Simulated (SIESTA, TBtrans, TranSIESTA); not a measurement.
# Green-function transport: 1,7-heptanedithiolate between two Au chains, part 2 of 5

The experiment to be met: the medium class of break-junction conductances of alkanedithiols on gold decays with β = 0.94 ± 0.05 per methylene group (Charge transport in single Au|alkanedithiol|Au junctions (2008), arXiv 0802.2407). Which level of theory is enough for the transmission of 1,7-heptanedithiolate between two Au chains? The current runs along the third cell vector; the first and last atoms are layers of the leads.

SIESTA 5.4.2, TranSIESTA 5.4.2 and TBtrans 5.4.2; PBE, numerical atomic orbitals (DZP), PseudoDojo norm-conserving files converted to PSML; other levels are named step by step (the session's first sound run).

So far. Step 2 (The electrode): SIESTA lists orbital radii in bohr. The longest on the lead's atoms, 6.13 bohr, is 3.24 Å, so two such orbitals overlap up to 6.49 Å; the nearest atoms of layers two apart are 10.40 Å apart. The projectors of the pseudopotentials let the Hamiltonian reach a little farther than the overlap.

## 3. The junction at zero bias, case PBE, DZP

This step: PBE, numerical atomic orbitals (DZP), PseudoDojo norm-conserving files converted to PSML; open system by non-equilibrium Green functions (TranSIESTA 5.4.2).

The scattering region is made self-consistent with the leads attached; the density comes from a contour in the complex plane, and the charge is free to flow in or out.

Input file DEV.fdf:

```
SystemLabel DEV
NumberOfAtoms 33
NumberOfSpecies 4
%block ChemicalSpeciesLabel
  1 79 Au
  2 16 S
  3 1 H
  4 6 C
%endblock ChemicalSpeciesLabel
LatticeConstant 1.0 Ang
%block LatticeVectors
  10.321802 0.000000 0.000000
  0.000000 11.770167 0.000000
  0.000000 0.000000 36.620465
%endblock LatticeVectors
AtomicCoordinatesFormat Ang
%block AtomicCoordinatesAndAtomicSpecies
  5.160901 5.885083 1.300000 1
  5.160901 5.885083 3.900000 1
  5.160901 5.885083 6.500000 1
  5.160901 5.885083 9.100000 1
  5.160901 5.885083 11.700000 1
  3.674150 4.927136 13.247388 2
  4.949475 3.257817 14.405235 3
  4.103660 3.896503 14.679075 4
  3.250000 3.250011 14.906167 3
  5.303295 5.417340 15.644549 3
  4.453171 4.765986 15.883693 4
  3.605321 5.414203 16.138987 3
  5.656244 3.252459 16.849929 3
  4.808196 3.902627 17.097260 4
  3.961587 3.250421 17.344164 3
  6.008295 5.416577 18.063727 3
  5.160902 4.765326 18.310235 4
  4.313510 5.416579 18.556743 3
  6.360205 3.250411 19.276304 3
  5.513604 3.902626 19.523210 4
  4.665549 3.252467 19.770544 3
  6.716500 5.414188 20.481478 3
  5.868641 4.765984 20.736774 4
  5.018526 5.417349 20.975917 3
  7.071800 3.250000 21.714306 3
  6.218142 3.896499 21.941394 4
  5.372322 3.257818 22.215232 3
  6.647653 4.927130 23.373082 2
  5.160901 5.885083 24.920465 1
  5.160901 5.885083 27.520465 1
  5.160901 5.885083 30.120465 1
  5.160901 5.885083 32.720465 1
  5.160901 5.885083 35.320465 1
%endblock AtomicCoordinatesAndAtomicSpecies
XC.Functional GGA
XC.Authors PBE
PAO.BasisSize DZP
PAO.EnergyShift 0.01 Ry
PAO.SplitNorm 0.15
Mesh.Cutoff 300 Ry
ElectronicTemperature 300 K
Spin non-polarized
MaxSCFIterations 200
SCF.MustConverge true
SCF.DM.Tolerance 0.002
SCF.H.Tolerance 0.03 eV
TS.SCF.DM.Tolerance 0.0001
TS.SCF.H.Tolerance 2.205e-04 Ry
SCF.Mixer.Method Pulay
SCF.Mixer.Weight 0.1
SCF.Mixer.History 10
WriteMullikenPop 1
%block kgrid.MonkhorstPack
  1 0 0 0.0
  0 1 0 0.0
  0 0 5 0.0
%endblock kgrid.MonkhorstPack
%block TS.Elecs
  Left
  Right
%endblock TS.Elecs
%block TS.Elec.Left
  HS ELEC.TSHS
  DM-init bulk
  chemical-potential Left
  semi-inf-direction -A3
  electrode-position 1
  bulk true
  Eta 0.0001 eV
  Out-of-core true
  tbt.Out-of-core false
%endblock TS.Elec.Left
%block TS.Elec.Right
  HS ELEC.TSHS
  DM-init bulk
  chemical-potential Right
  semi-inf-direction +A3
  electrode-position end -1
  bulk true
  Eta 0.0001 eV
  Out-of-core true
  tbt.Out-of-core false
%endblock TS.Elec.Right
%block TS.ChemPots
  Left
  Right
%endblock TS.ChemPots
%block TS.ChemPot.Left
  mu V/2
  contour.eq
    begin
      C-Left
      T-Left
    end
%endblock TS.ChemPot.Left
%block TS.Contour.C-Left
  part circle
  from -130.0 eV + V/2 to -10 kT + V/2
  points 40
  method g-legendre
%endblock TS.Contour.C-Left
%block TS.Contour.T-Left
  part tail
  from prev to inf
  points 10
  method g-fermi
%endblock TS.Contour.T-Left
%block TS.ChemPot.Right
  mu -V/2
  contour.eq
    begin
      C-Right
      T-Right
    end
%endblock TS.ChemPot.Right
%block TS.Contour.C-Right
  part circle
  from -130.0 eV - V/2 to -10 kT - V/2
  points 40
  method g-legendre
%endblock TS.Contour.C-Right
%block TS.Contour.T-Right
  part tail
  from prev to inf
  points 10
  method g-fermi
%endblock TS.Contour.T-Right
TS.Elecs.Neglect.Principal true
TS.Contours.Eq.Pole 2.5 eV
%block TS.Contours.nEq
  neq
%endblock TS.Contours.nEq
%block TS.Contour.nEq.neq
  part line
  from -|V|/2 - 5 kT to |V|/2 + 5 kT
  delta 0.02 eV
  method mid-rule
%endblock TS.Contour.nEq.neq
SaveElectrostaticPotential true
DM.UseSaveDM true
SolutionMethod transiesta
TS.Voltage 0 eV
TS.SCF.dQ.Converge false
TS.Contours.nEq.Eta 0.005 eV
```

Run with:

```sh
$ OMP_NUM_THREADS=1 mpirun -n 4 siesta DEV.fdf > dzp.scf0.out
```

Log:

```text
[set-up: chosen lines alone; mixer, timer, moment and ruler lines and repeats of a warning are left out throughout]
                           *  WELCOME TO SIESTA  *
reinit: Reading from file DEV.fdf
reinit: System Label: DEV
Semicore shell(s) with  8 electrons included in the valence for Au
# WARNING: This information might be incomplete!
siesta: System type = chain
initatomlists: Number of atoms, orbitals, and projectors:     33   377   412
redata: Spin configuration                          = none
redata: Mesh Cutoff                                 =   300.0000 Ry
redata: Max. number of SCF Iter                     =      200
Total number of electrons:   244.000000
siesta: k-grid: Number of k-points = 3
ts: Voltage                                         =    0.0000 Volts
ts: Electronic temperature                          =  300.000000 K
ts: Solution method                                 =    BTD
ts:           >> Electrodes <<
ts: >> Left
ts:   Semi-infinite direction for electrode         = negative wrt. E3
ts:   Chemical shift                                =    0.000000 eV
ts:   Electronic temperature                        =  300.000000 K
ts:   Bulk H, S in electrode region                 =    T
ts: >> Right
ts:   Semi-infinite direction for electrode         = positive wrt. E3
ts:   Chemical shift                                =    0.000000 eV
ts:   Electronic temperature                        =  300.000000 K
ts:   Bulk H, S in electrode region                 =    T
ts:            >> Residual contour <<
ts:    Number of poles                              =   16
ts:          >> Equilibrium contour <<
 Left principal cell is perfect!
 Right principal cell is perfect!
Attempting to read DM, EDM from TSDE file... Failed...
Attempting to read DM from file... Failed...
transiesta: Initialization run using siesta
InitMesh: MESH = 108 x 128 x 384 = 5308416
InitMesh: Mesh cutoff (required, used) =   300.000   302.579 Ry
[...]
iscf     Eharris(eV)        E_KS(eV)     FreeEng(eV)     dDmax    Ef(eV) dHmax(eV)
   scf:    1   -41984.445761   -42161.637968   -42161.659512  2.870401 -1.356479 23.183775
   scf:    2   -42200.834291   -42206.341926   -42206.408875  0.794085 -2.342591 35.095539
   scf:    3   -42172.041237   -42219.663247   -42219.668174  0.486160 -3.170512 20.251502
   scf:    4   -42136.524962   -42225.974222   -42225.981518  0.845643 -3.869712 28.743019
   scf:    5   -42228.501201   -42227.245431   -42227.253874  0.020332 -3.888882 28.158671
   scf:    6   -42256.832492   -42256.438872   -42256.479136  0.692703 -5.029291  5.107018
   scf:    7   -42242.648990   -42252.266066   -42252.307433  0.294734 -4.915587 11.826102
   scf:    8   -42255.981696   -42257.601148   -42257.624312  0.313315 -5.322327  1.648147
   scf:    9   -42256.563997   -42257.261495   -42257.303109  0.079614 -5.346866  3.978963
   scf:   10   -42257.641601   -42257.460168   -42257.501815  0.025363 -5.324375  3.433489
   scf:   11   -42258.070515   -42257.941584   -42257.978552  0.074572 -5.263349  0.709479
   scf:   12   -42257.125212   -42257.713473   -42257.751318  0.074583 -5.205581  2.395739
   scf:   13   -42258.049753   -42257.938692   -42257.980716  0.048350 -5.242805  0.857641
   scf:   14   -42257.867570   -42257.937703   -42257.991174  0.027625 -5.251280  0.600243
   scf:   15   -42257.961390   -42257.956603   -42258.008441  0.013358 -5.253590  0.279886
   scf:   16   -42257.865810   -42257.936360   -42257.987240  0.029779 -5.264300  0.840472
   scf:   17   -42257.981316   -42257.968207   -42258.017643  0.013825 -5.263419  0.179647
   scf:   18   -42257.968996   -42257.970049   -42258.018848  0.006154 -5.261947  0.082649
   scf:   19   -42257.967964   -42257.969275   -42258.018789  0.001699 -5.262238  0.091851
   scf:   20   -42257.964634   -42257.968131   -42258.017073  0.008211 -5.269153  0.223345
   scf:   21   -42257.970505   -42257.970518   -42258.019303  0.005807 -5.265890  0.018275
   scf:   22   -42257.970325   -42257.970425   -42258.019320  0.000302 -5.266438  0.007469
SCF Convergence by DM+H criterion
max |DM_out - DM_in|         :     0.0003017665
max |H_out - H_in|      (eV) :     0.0074690935
SCF cycle converged after 22 iterations
[...]
*  WELCOME TO TRANSIESTA  *
[...]
transiesta: Initializing bulk DM in electrodes.
[...]
transiesta: Charge distribution, target =    244.00000
Total charge                  [Q]  :    243.95846
Device                        [D]  :    129.51125
Left                          [E1] :    56.55666
Left                 / device [C1] :     0.44528
Right                         [E2] :    56.55666
Right                / device [C2] :     0.44528
Other                         [O]  :      0.44334
Excess charge                [dQ]  : -4.15375E-02
ts-q:         D        E1        C1        E2        C2         dQ
ts-q:   129.767    56.557     0.452    56.557     0.452  0.227E+00
[...]
iscf     Eharris(eV)        E_KS(eV)     FreeEng(eV)     dDmax    Ef(eV) dHmax(eV)
[... further lines left out ...]
ts-q:   129.565    56.557     0.451    56.557     0.451  0.234E-01
ts-scf:    4   -49650.255078   -49650.491960   -49650.491960  0.007600 -5.266438  0.423319
ts-q:   129.451    56.557     0.452    56.557     0.452 -0.892E-01
ts-scf:    5   -49649.540552   -49650.044624   -49650.044624  0.025509 -5.266438  0.351161
ts-q:   129.442    56.557     0.452    56.557     0.452 -0.974E-01
ts-scf:    6   -49649.979948   -49650.014047   -49650.014047  0.004710 -5.266438  0.316575
ts-q:   129.496    56.557     0.452    56.557     0.452 -0.435E-01
ts-scf:    7   -49650.564599   -49650.286405   -49650.286405  0.013275 -5.266438  0.103449
ts-q:   129.504    56.557     0.452    56.557     0.452 -0.353E-01
ts-scf:    8   -49650.421340   -49650.353262   -49650.353262  0.007929 -5.266438  0.084515
ts-q:   129.489    56.557     0.452    56.557     0.452 -0.507E-01
ts-scf:    9   -49650.167021   -49650.262272   -49650.262272  0.004057 -5.266438  0.010114
ts-q:   129.491    56.557     0.452    56.557     0.452 -0.487E-01
ts-scf:   10   -49650.267744   -49650.264769   -49650.264769  0.000730 -5.266438  0.011220
ts-q:   129.491    56.557     0.452    56.557     0.452 -0.483E-01
ts-scf:   11   -49650.267023   -49650.265839   -49650.265839  0.000156 -5.266438  0.010578
ts-q:   129.491    56.557     0.452    56.557     0.452 -0.485E-01
ts-scf:   12   -49650.264949   -49650.265428   -49650.265428  0.000363 -5.266438  0.002309
ts-q:   129.490    56.557     0.452    56.557     0.452 -0.493E-01
ts-scf:   13   -49650.256047   -49650.260838   -49650.260838  0.000173 -5.266438  0.003338
ts-q:   129.491    56.557     0.452    56.557     0.452 -0.488E-01
ts-scf:   14   -49650.265484   -49650.263099   -49650.263099  0.000105 -5.266438  0.000255
ts-q:   129.491    56.557     0.452    56.557     0.452 -0.488E-01
ts-scf:   15   -49650.263113   -49650.263105   -49650.263105  0.000009 -5.266438  0.000070
SCF Convergence by DM+H criterion
max |DM_out - DM_in|         :     0.0000088873
max |H_out - H_in|      (eV) :     0.0000698683
     Q(TS) - Q(dev)          :    -0.0488088682
SCF cycle converged after 15 iterations
[...]
siesta: E_KS(eV) =           -42257.7437
[...]
Max    1.025679    constrained
[...]
Max    1.025679    constrained
[...]
transiesta: Charge distribution, target =    244.00000
Total charge                  [Q]  :    243.95119
Device                        [D]  :    129.49081
Left                          [E1] :    56.55666
Left                 / device [C1] :     0.45186
Right                         [E2] :    56.55666
Right                / device [C2] :     0.45186
Other                         [O]  :      0.44334
Excess charge                [dQ]  : -4.88089E-02
[...]
siesta: Final energy (eV):
siesta:  Band Struct. =   -7159.365716
siesta:       Kinetic =   12850.518619
siesta:       Hartree =   36292.074998
siesta:         Edftu =       0.000000
siesta:       Eso     =       0.000000
siesta:    Ext. field =       0.000000
siesta:         Exch. =   -7339.419798
siesta:         Corr. =    -462.258288
siesta:     Bulk bias =       0.000000
siesta:   Exch.-corr. =   -7801.678086
siesta:  Ion-electron =  -86726.678252
siesta:       Ion-ion =    3128.019062
siesta:       Ekinion =       0.000000
siesta: D3 dispersion =       0.000000
siesta:         Total =  -42257.743658
ts:         E-dN  =       0.000000
ts:     Band Stru =   -3279.569594
ts:       Kinetic =    5862.724426
ts:      Ion-elec =  -87131.403505
ts:         Total =  -49650.263105
siesta:         Fermi =      -5.266438
[...]
WARNING: BASIS_ENTHALPY and BASIS_HARRIS_ENTHALPY files are deprecated. They will be removed in future releases.
[...]
dhscf: Vacuum level (max, mean) =    0.088130   -0.182745 eV
[...]
Job completed
Job completed
```

Elapsed: 38 s, on 4 MPI ranks of Arm Neoverse V2, shared host; peak memory 1.5 GiB.

Numbers from this step:

| Property | Result |
| --- | --- |
| orbitals | 377 |
| excess charge of the open region | -0.0488 e |

The open region is not held to a fixed charge; it ends 0.049 electron under neutrality, which can shift levels. The largest force on an atom between the electrode layers and over 3 Å from them is 1.4 eV/Å, so this geometry lies well off its minimum at this level.

## 4. T(E) at 0 V, case PBE, DZP

This step: PBE, numerical atomic orbitals (DZP), PseudoDojo norm-conserving files converted to PSML; open system by non-equilibrium Green functions (TBtrans 5.4.2).

T(E) comes from the Green function of the saved Hamiltonian with both leads attached, energy by energy.

Input file TBT.fdf:

```
TS.Voltage 0 eV
%block TBT.k
  1 0 0 0.0
  0 1 0 0.0
  0 0 1 0.0
%endblock TBT.k
%block TBT.Contour.line
  from -2.0125 eV to 2.0125 eV
  delta 0.025 eV
  method mid-rule
%endblock TBT.Contour.line
TBT.T.Bulk true
TBT.DOS.Gf true
TBT.T.Eig 3
TBT.Elecs.Eta 0.0001 eV
TBT.DOS.A true
TBT.Current.Orb true
%include DEV.fdf
```

Run with:

```sh
$ OMP_NUM_THREADS=1 mpirun -n 4 tbtrans TBT.fdf > dzp.tbt0.out
```

Log:

```text
[set-up: chosen lines alone; mixer, timer, moment and ruler lines and repeats of a warning are left out throughout]
                           *  WELCOME TO TBtrans  *
reinit: Reading from file TBT.fdf
reinit: System Label: DEV
tbt: Number of transport k-points = 1
tbt: Electronic temperature (reference)             =  300.0000 K
tbt: No applied bias
tbt:           >> Electrodes <<
tbt: >> Left
tbt:   Chemical shift                               =    0.000000 eV
tbt:   Electronic temperature                       =  300.000000 K
tbt:   Electrode self-energy imaginary Eta          =  0.1000E-03 eV
tbt: >> Right
tbt:   Chemical shift                               =    0.000000 eV
tbt:   Electronic temperature                       =  300.000000 K
tbt:   Electrode self-energy imaginary Eta          =  0.1000E-03 eV
ts:              >> TBtrans contour <<
 Left principal cell is perfect!
 Right principal cell is perfect!
Region (27): [A]-device
  [ 4 -- 30 ]
  [ 1 -- 3 ]
  [ 4 -- 5 ]
  [ 31 -- 33 ]
  [ 29 -- 30 ]
Region (5): [TRI] device region
tbt: [memory] sum of electrode and sparse: 2.149 MB
tbt: Estimated file size of DEV.TBT.nc: 22.024 MB
[...]
Currents (ensure entire Fermi function window):
Left -> Right, V [V] / I [A]:  0.00000     V /  0.00000     A
Left -> Right, V [V] / P [W]:  0.00000     V /  0.00000     W
```

The job ended after 1.8 s (4 MPI ranks; peak memory 0.23 GiB).

Numbers from this step:

- transmission at the Fermi level: 0.08553
- open channels of the lead: 0.9996
- conductance: 0.1670 G₀
- thermopower: 143.7 μV/K

One spin. The transmission by energy, zero at the Fermi level:

| energy (eV) | transmission |
| --- | --- |
| -2.000 | 0.00793 |
| -1.925 | 0.635 |
| -1.900 | 0.261 |
| -1.875 | 0.911 |
| -1.800 | 0.0121 |
| -1.700 | 0.00443 |
| -1.600 | 0.00297 |
| -1.500 | 0.00259 |
| -1.400 | 0.00325 |
| -1.300 | 0.00936 |
| -1.200 | 0.0643 |
| -1.100 | 0.0244 |
| -1.000 | 0.00565 |
| -0.900 | 0.00426 |
| -0.800 | 0.00358 |
| -0.700 | 0.00348 |
| -0.600 | 0.00434 |
| -0.500 | 0.00644 |
| -0.400 | 0.0119 |
| -0.300 | 0.0295 |
| -0.200 | 0.110 |
| -0.100 | 0.742 |
| 0.000 | 0.0855 |
| 0.100 | 0.00797 |
| 0.200 | 0.00224 |
| 0.300 | 9.3e-4 |
| 0.400 | 4.7e-4 |
| 0.500 | 2.6e-4 |
| 0.600 | 1.6e-4 |
| 0.700 | 9.9e-5 |
| 0.800 | 6.4e-5 |
| 0.900 | 4.3e-5 |
| 1.000 | 3.0e-5 |
| 1.100 | 2.1e-5 |
| 1.200 | 1.5e-5 |
| 1.300 | 1.0e-5 |
| 1.400 | 7.5e-6 |
| 1.500 | 5.4e-6 |
| 1.600 | 4.0e-6 |
| 1.700 | 2.9e-6 |
| 1.800 | 2.1e-6 |
| 1.900 | 1.5e-6 |
| 2.000 | 1.1e-6 |

Mulliken DOS an atom, one spin over height of the atomic layer and energy from the Fermi level.

log10 of the mean of each cell in states/eV. Values, 12 rows by 16 columns:
```
-1.2 -1.1 -1.7 -2.6 -4.0 -4.3 -4.1 -4.2 -4.4 -4.1 -4.2 -4.1 -2.5 -1.8 -1.1 -1.2
-1.2 -1.0 -1.6 -2.5 -3.8 -4.1 -4.0 -4.1 -4.3 -4.0 -4.1 -3.9 -2.4 -1.7 -1.0 -1.2
-1.2 -1.0 -1.5 -2.5 -3.6 -3.9 -3.9 -4.0 -4.2 -3.9 -3.9 -3.7 -2.4 -1.6 -1.0 -1.2
-1.1 -0.9 -1.4 -2.4 -3.4 -3.7 -3.8 -3.8 -4.1 -3.7 -3.6 -3.5 -2.3 -1.4 -0.9 -1.1
-0.9 -0.8 -1.2 -2.3 -3.0 -3.3 -3.5 -3.5 -3.8 -3.4 -3.2 -3.3 -2.2 -1.2 -0.8 -0.9
-0.6 -0.5 -0.8 -2.3 -2.3 -2.7 -2.9 -2.9 -3.2 -2.7 -2.4 -2.8 -2.0 -0.8 -0.5 -0.6
 0.0  0.0 -0.2 -1.7 -1.5 -2.0 -2.2 -2.2 -2.5 -2.0 -1.6 -1.9 -1.5 -0.2  0.0  0.0
 0.1 -0.4 -0.8 -1.9 -2.2 -2.8 -2.9 -2.9 -3.2 -2.7 -2.4 -2.5 -1.9 -0.8 -0.4  0.1
 0.6 -0.4 -0.9 -2.0 -2.5 -2.9 -2.9 -2.9 -3.2 -2.8 -2.6 -2.8 -1.9 -0.9 -0.4  0.6
 0.5  0.0 -0.5 -1.7 -2.3 -2.3 -2.5 -2.5 -2.8 -2.4 -2.4 -2.7 -1.3 -0.5  0.0  0.5
-0.1 -0.2 -1.1 -2.2 -2.7 -2.8 -3.0 -2.8 -3.3 -2.8 -2.8 -3.0 -1.9 -1.2 -0.2 -0.1
 0.2  0.5 -0.6 -1.5 -1.7 -1.8 -1.8 -1.7 -2.1 -1.7 -1.8 -2.1 -1.0 -0.8  0.5  0.2
```
Columns: height of the atomic layer (Å) from 9.1 to 27.5 (not evenly spaced); rows upwards: energy from the Fermi level (eV) from -2 to 2.

One spin. The open channels of the lead by energy, zero at the Fermi level:

| energy (eV) | open channels of the lead |
| --- | --- |
| -2.000 | 3.00 |
| -1.900 | 3.00 |
| -1.800 | 3.00 |
| -1.700 | 3.00 |
| -1.600 | 3.00 |
| -1.500 | 3.00 |
| -1.400 | 3.00 |
| -1.300 | 3.00 |
| -1.200 | 3.00 |
| -1.100 | 4.99 |
| -1.000 | 5.99 |
| -0.900 | 5.99 |
| -0.800 | 5.99 |
| -0.700 | 4.00 |
| -0.600 | 4.00 |
| -0.500 | 4.00 |
| -0.400 | 4.00 |
| -0.300 | 4.00 |
| -0.200 | 4.00 |
| -0.100 | 3.00 |
| 0.000 | 1.000 |
| 0.100 | 1.000 |
| 0.200 | 1.000 |
| 0.300 | 1.000 |
| 0.400 | 1.000 |
| 0.500 | 1.000 |
| 0.600 | 1.000 |
| 0.700 | 1.000 |
| 0.800 | 1.000 |
| 0.900 | 1.000 |
| 1.000 | 1.000 |
| 1.100 | 1.000 |
| 1.200 | 1.000 |
| 1.300 | 1.000 |
| 1.400 | 1.000 |
| 1.500 | 1.000 |
| 1.600 | 1.000 |
| 1.700 | 1.000 |
| 1.800 | 1.000 |
| 1.900 | 1.000 |
| 2.000 | 1.000 |

The density of states, device has structure finer than the step of the table below, so its rows give means over 0.2 eV, whole bins alone (the curve runs from -2 to 2 eV). Peaks (eV: height): -1.93: 43.8, -1.88: 41.5, -0.97: 16.2, -0.10: 11.2.

One spin; device region. Density of states, device against energy, zero at the Fermi level; means over each step:

| energy (eV) | density of states, device (states/eV) |
| --- | --- |
| -1.8 | 9.16 |
| -1.6 | 3.39 |
| -1.4 | 4.35 |
| -1.2 | 10.5 |
| -1.0 | 15.9 |
| -0.8 | 11.8 |
| -0.6 | 4.80 |
| -0.4 | 4.90 |
| -0.2 | 7.34 |
| 0.0 | 5.75 |
| 0.2 | 1.56 |
| 0.4 | 1.05 |
| 0.6 | 0.799 |
| 0.8 | 0.651 |
| 1.0 | 0.561 |
| 1.2 | 0.505 |
| 1.4 | 0.468 |
| 1.6 | 0.443 |
| 1.8 | 0.425 |

Table of eigenchannel transmission, channel 1 by energy, zero at the Fermi level:

energy (eV), eigenchannel transmission, channel 1 and a bar:
```
   -2.000      0.008 
   -1.900      0.261 ###########
   -1.800      0.012 
   -1.700      0.004 
   -1.600      0.003 
   -1.500      0.003 
   -1.400      0.003 
   -1.300      0.009 
   -1.200      0.064 ###
   -1.100      0.024 #
   -1.000      0.006 
   -0.900      0.004 
   -0.800      0.004 
   -0.700      0.003 
   -0.600      0.004 
   -0.500      0.006 
   -0.400      0.012 
   -0.300      0.030 #
   -0.200      0.110 ####
   -0.100      0.742 ##############################
    0.000      0.086 ###
    0.100      0.008 
    0.200      0.002 
    0.300      0.001 
    0.400      0.000 
    0.500      0.000 
    0.600      0.000 
    0.700      0.000 
    0.800      0.000
```

The conductance is 0.167 G0. That is a thermal mean; T at the Fermi level itself gives 0.0855 G0. The thermopower is positive, since T(E) falls through the Fermi level. By hand: With G0 = 2e²/h = 77.48 µS, G = 0.167 × 77.48 µS = 12.9 µS, a resistance of 77.3 kΩ.

[end of part 2 of 5]

[Logs are printed without paths, hosts, clocks, repeated set-up lines and the standing remarks that a program may print on its own settings, such as how far it seeks lower states.]

[Hosts, paths, dates, database ids (printed as entryN), source tags and the programs' standing remarks are cut or masked in the printed files.]

[The hand estimate by Mott's formula is printed only where it lies within 25 % of the full integral.]
